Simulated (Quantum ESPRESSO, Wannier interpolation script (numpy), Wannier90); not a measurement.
# Co: anisotropy of the anomalous Hall effect, part 2 of 2

The moments of Co are set along different axes. Does the Hall vector follow them, and does its size change?

Quantum ESPRESSO and Wannier90; PBE, plane waves, spinors with spin–orbit coupling; Wannier interpolation.

So far. Step 2 (SCF on spinors, Quantum ESPRESSO): The run ends ferromagnetic, in the typed pattern. Step 3 (Non-self-consistent run): The Davidson solver's overlap matrix lost its positive definiteness, a known stop of this solver when many empty states are asked for; the log doesn't name the cause. The step is repeated with the slower conjugate-gradient solver.

**8. The state with spin–orbit coupling, Quantum ESPRESSO**

Level of this step: PBE plane-wave DFT on spinors with spin-orbit coupling, PseudoDojo norm-conserving fully relativistic potentials (Quantum ESPRESSO).

The moments are set along another axis, and the chain is run anew.

Starting order: parallel moments, majority spin along (1.00, 0.00, 0.00).

File scf.in:

```
&control
  calculation = 'scf', prefix = 'w', outdir = './tmp', pseudo_dir = './pseudo'
/
&system
  ibrav = 0, nat = 2, ntyp = 1
  ecutwfc = 82
  occupations = 'smearing', smearing = 'fd', degauss = 0.003675
  nbnd = 55
  noncolin = .true., lspinorb = .true.
  starting_magnetization(1) = 0.176, angle1(1) = 90.0000, angle2(1) = 0.0000
/
&electrons
  conv_thr = 1e-09, mixing_beta = 0.4, mixing_mode = 'plain', electron_maxstep = 100
/
CELL_PARAMETERS angstrom
 2.50740000 0.00000000 0.00000000
 -1.25370000 2.17147210 0.00000000
 0.00000000 0.00000000 4.06990000
ATOMIC_SPECIES
 Co 1.0 Co.upf
ATOMIC_POSITIONS crystal
 Co 0.33333333 0.66666667 0.25000000
 Co 0.66666667 0.33333333 0.75000000
K_POINTS automatic
 10 10 5 0 0 0
```

Run with:

```console
$ OMP_NUM_THREADS=1 mpirun -n 4 pw.x -nk 4 -in scf.in > scf.out
```

Output:

```text
[excerpt: banner, timings and solver notes left out]
[banner, memory and clock lines left out]
     bravais-lattice index     =            0
     lattice parameter (alat)  =       4.7383  a.u.
     unit-cell volume          =     149.5403 (a.u.)^3
     number of atoms/cell      =            2
     number of atomic types    =            1
     number of electrons       =        34.00
[...]
xc contribution           =    -112.10200111 Ry
     ewald contribution        =    -396.25135990 Ry
     total magnetization       =     3.38     0.00    -0.00 Bohr mag/cell
     absolute magnetization    =     3.73 Bohr mag/cell
     convergence has been achieved in  10 iterations
     XML data file, charge density, pseudopotentials, collected wavefunctions
                                        0.00s GPU  (     949 calls)
                                        0.00s GPU  (     949 calls)
[key lines of the parts left out:]
!    total energy              =    -612.06220600 Ry
the Fermi energy is    18.7299 ev
```

Elapsed: 34 s, on 4 MPI ranks of AMD EPYC 9R45, shared host; 2.3 min of CPU time.

Numbers from this step:

| Property | Result |
| --- | --- |
| Fermi energy | 18.73 eV |
| magnetization | 3.38, 0, 0 μB |
| absolute magnetization | 3.73 μB |

The run ends ferromagnetic, in the typed pattern.

**9. Wannier90**

Wannier90 is run for this member, with no localisation steps.

File w.win:

```
num_wann = 36
num_bands = 74
exclude_bands = 1-16
dis_win_max = 65.72
dis_froz_max = 21.73
dis_num_iter = 40
dis_conv_tol = 1e-7
dis_mix_ratio = 0.8
num_iter = 0
conv_tol = 1e-6
conv_window = 4
num_print_cycles = 50
guiding_centres = true
spinors = true
spn_formatted = true
write_u_matrices = true
begin projections
f=0.333333,0.666667,0.250000:s;p;d
f=0.666667,0.333333,0.750000:s;p;d
end projections
begin unit_cell_cart
ang
 2.50740000 0.00000000 0.00000000
 -1.25370000 2.17147210 0.00000000
 0.00000000 0.00000000 4.06990000
end unit_cell_cart
begin atoms_frac
Co 0.33333333 0.66666667 0.25000000
Co 0.66666667 0.33333333 0.75000000
end atoms_frac
mp_grid = 6 6 4
begin kpoints
 0.0000000000 0.0000000000 0.0000000000
 0.0000000000 0.0000000000 0.2500000000
 0.0000000000 0.0000000000 0.5000000000
 ... (the rest of the uniform mesh)
end kpoints
```

Run with:

```console
$ OMP_NUM_THREADS=1 mpirun -n 4 wannier90.x w > wannier90.out
```

Output:

```text
[excerpt: banners, tables of k-points and intermediate centres left out]
                                    SYSTEM
                                    ------
                              Lattice Vectors (Ang)
                    a_1     2.507400   0.000000   0.000000
                    a_2    -1.253700   2.171472   0.000000
                    a_3     0.000000   0.000000   4.069900
                   Unit Cell Volume:      22.15958  (Ang^3)
                        Reciprocal-Space Vectors (Ang^-1)
                    b_1     2.505857   1.446757  -0.000000
[...]
 All done: wannier90 exiting
```

Wannier90's subspace iteration was stopped at its cap, which is common practice; the check of the interpolation is the first test of the model.

Numbers from this step:

| Item | Value |
| --- | --- |
| gauge-invariant spread | 20.08 Å² |
| diagonal spread | 0.01264 Å² |
| off-diagonal spread | 17.38 Å² |
| total spread | 37.47 Å² |

**10. Interpolation on dense meshes**

The same sums are made on Wannier90's model.

File berry.in:

```
seed = w
model = wannier90
reduce_mesh = true
fermi_energy = 18.72990
temperature = 100
threads = 4
electrons = 18
moments = 1.770 -0.000 0.000  1.770 -0.000 -0.000
meshes = 30 30 20  60 60 40  90 90 60
outer_window = 9.59 65.72
frozen_window = 9.59 21.73
l_leaves_out = 2 5  # p shells of the metals
broadening = 0.05
plane = -0.5 -0.0 -0.5  1 0 0  0 0 1
plane_points = 61
node_window = 0.2
node_mesh = 14
```

Run with:

```console
$ python berry.py berry.in
```

Output:

```text
Wannier interpolation of Berry-phase quantities

 bands 74, functions 36, k-points 144 (6 6 4), neighbours 8
 states in the outer window: 54 to 72; frozen: 20 to 24
 subspace: Omega_I = 20.0799 A^2 [...]; least singular value of the projections 2.57e-01; [...]; share on the trial orbitals 0.9780
 total spread 37.4704 A^2
   n      centre (A)                     spread (A^2)
   1    0.0000    1.4476    1.0175     1.7111
   2    0.0000    1.4476    1.0175     1.7111
   3    0.0000    1.4477    1.0175     1.7335
   4    0.0000    1.4477    1.0175     1.7335
   5    0.0000    1.4676    1.0175     1.6858
   6    0.0000    1.4676    1.0175     1.6858
[...]
sums are averaged over 8 operations of the point group (4 with time reversal)
 Fermi level of the model for 18 electrons at 100 K: 18.7425 eV (+13 meV from the typed one)
 model ready after 8 s

 anomalous Hall conductivity at the Fermi level (S/cm)
   mesh            T = 0: yz          zx          xy    |  T: yz          zx          xy       seconds   points summed
   30   30   20        -77.7         0.0         0.0  |      -158.6         0.0         0.0       6.4     18000
   60   60   40       -226.6         0.0         0.0  |      -558.7         0.0         0.0       9.3     26784
   90   90   60       -170.7         0.0         0.0  |      -160.6         0.0         0.0      25.0     73728
 mesh 30 30 20: spin Hall z:xy x:yz y:zx     471.2      21.3      29.2; orbital    1671.7    1894.9    1934.8; Nernst  -0.943   0.000   0.000
 mesh 60 60 40: spin Hall z:xy x:yz y:zx     548.9      15.8     -97.6; orbital    1705.6    1880.4    1942.3; Nernst   2.424   0.000   0.000
 mesh 90 90 60: spin Hall z:xy x:yz y:zx     515.5      33.1    -149.5; orbital    1690.6    1879.2    1939.9; Nernst  -0.010   0.000   0.000
 largest part removed by the averaging on the shifted mesh 30 30 20 (noise of model and mesh): ahc 23, shc 105, ohc 26

 at the Fermi level, T = 100 K: states below 18.000, density of states 1.775 /eV a cell
 anomalous Nernst conductivity yz zx xy (A/(m K)):    -0.010     0.000     0.000
 plasma energies xx yy zz (eV):    5.967    5.952    6.407
 spin moment of the model (muB):    3.303    0.000    0.000
 orbital moment about the atoms (muB):   0.1773   0.0000   0.0000
 spin Hall conductivity ((hbar/e) S/cm); rows current, columns field
   x         0.0        0.0        0.0
             0.0        0.0       33.1
             0.0      -41.3        0.0
   y         0.0        0.0    -1046.3
             0.0        0.0        0.0
          -149.5        0.0        0.0
   z         0.0      515.5        0.0
          -555.9        0.0        0.0
             0.0        0.0        0.0
 orbital (atom-centred) Hall conductivity ((hbar/e) S/cm); rows current, columns field
   x         0.0        0.0        0.0
             0.0        0.0     1879.2
             0.0    -1905.9        0.0
   y         0.0        0.0    -1975.3
             0.0        0.0        0.0
          1939.9        0.0        0.0
   z         0.0     1690.6        0.0
         -1636.6        0.0        0.0
             0.0        0.0        0.0
[...]
curvature map on 61 x 61 points: largest |Omega| x y z (A^2)     1376.6      774.8     1436.0

 touching points of neighbouring bands within 0.2 eV: 40 found (3 s; the search isn't exhaustive)
    k (fractional)              lower band  E-EF (eV)  Chern number
   0.0000   0.0416  -0.1389       21       0.007 line or unresolved
   0.0000  -0.4062  -0.4228       17      -0.001 line or unresolved
   0.0720  -0.3859  -0.4724       18       0.013 line or unresolved
   0.3684  -0.4047  -0.4569       18       0.128 line or unresolved
   0.0827   0.0962  -0.1141       20      -0.079 line or unresolved
  -0.0443   0.0004   0.0827       20      -0.077 line or unresolved
  -0.3962   0.3367  -0.4650       18       0.070 line or unresolved
  -0.0441   0.0004  -0.0823       20      -0.078 line or unresolved
   0.0443  -0.0004  -0.0827       20      -0.077 line or unresolved
   0.0441  -0.0004   0.0823       20      -0.078 line or unresolved
  -0.0827   0.1790   0.1141       20      -0.079 line or unresolved
   0.0944   0.0687   0.2524       20       0.180 line or unresolved
  -0.3684  -0.0363   0.4569       18       0.128 line or unresolved
  -0.0827  -0.0963  -0.1140       20      -0.079 line or unresolved
   0.0944  -0.1631  -0.2524       20       0.180 line or unresolved
   0.3962  -0.0595  -0.4650       18       0.070 line or unresolved
  -0.0827   0.1790  -0.1141       20      -0.079 line or unresolved
  -0.3962   0.0595  -0.4650       18       0.070 line or unresolved
   0.0000   0.2136  -0.0412       19      -0.136 line or unresolved
   0.0000   0.2336   0.0799       19       0.003 line or unresolved
   0.0000  -0.2037   0.1694       20       0.079 line or unresolved
   0.0000   0.4219  -0.4852       16      -0.060 line or unresolved
  -0.1243   0.0622  -0.2054       20       0.077 line or unresolved
  -0.0719   0.3859  -0.4724       18       0.014 line or unresolved
  -0.3977  -0.4099  -0.5000       17       0.038 line or unresolved
  -0.4099  -0.1834   0.5000       17       0.063 line or unresolved
  -0.1834  -0.4099   0.5000       17       0.063 line or unresolved
   0.1841  -0.0921  -0.1228       20      -0.057 line or unresolved
   0.0944   0.0687  -0.2524       20       0.180 line or unresolved
   0.4396   0.1738  -0.5000       17       0.070 line or unresolved
  -0.0827  -0.0962   0.1141       20      -0.079 line or unresolved
   0.1737   0.4396   0.5000       17       0.070 line or unresolved
   0.3880   0.4396   0.5000       17       0.074 line or unresolved
   0.4396   0.3880   0.5000       17       0.074 line or unresolved
   0.3880   0.2253  -0.5000       17      -0.038 line or unresolved
   0.2253   0.3880  -0.5000       17      -0.038 line or unresolved
   0.1243  -0.0622   0.2054       20       0.077 line or unresolved
   0.0944  -0.1630   0.2524       20       0.180 line or unresolved
  -0.3684  -0.0363  -0.4569       18       0.128 line or unresolved
  -0.3462  -0.2548   0.5000       17      -0.100 line or unresolved

 done after 54 s
```

The job ended after 54 s (4 threads; peak memory 0.58 GiB).

The model could not be held against a path, so its sums are not taken as properties.

Read from the output:

```yaml
least_singular_value_of_the_projections: 0.2571
```

**11. Summary of results**

| Property | Result |
| --- | --- |
| comparison | none obtained |

In words: Fewer than two runs gave values that stand (spin along (0.00, 0.00, 1.00): the model could not be checked on a path and spin along (1.00, 0.00, 0.00): the model could not be checked on a path), so the series gives no comparison.

[Logs and program files are shortened in this print: banners, set-up blocks, solver, clock and traceback lines can be left out without a mark of their own.]

[Logs are printed without paths, hosts, clocks, repeated set-up lines and the standing remarks that a program may print on its own settings, such as how far it seeks lower states.]

[Hosts, paths, dates, database ids (printed as entryN), source tags and the programs' standing remarks are cut or masked in the printed files.]

[Where a cell is said to come from a database of computed structures, the database is the Materials Project.]

[Lattice constants of own cells that a recipe calls measured were typed without a cited source.]

[This study's Quantum ESPRESSO runs used version 7.5.]
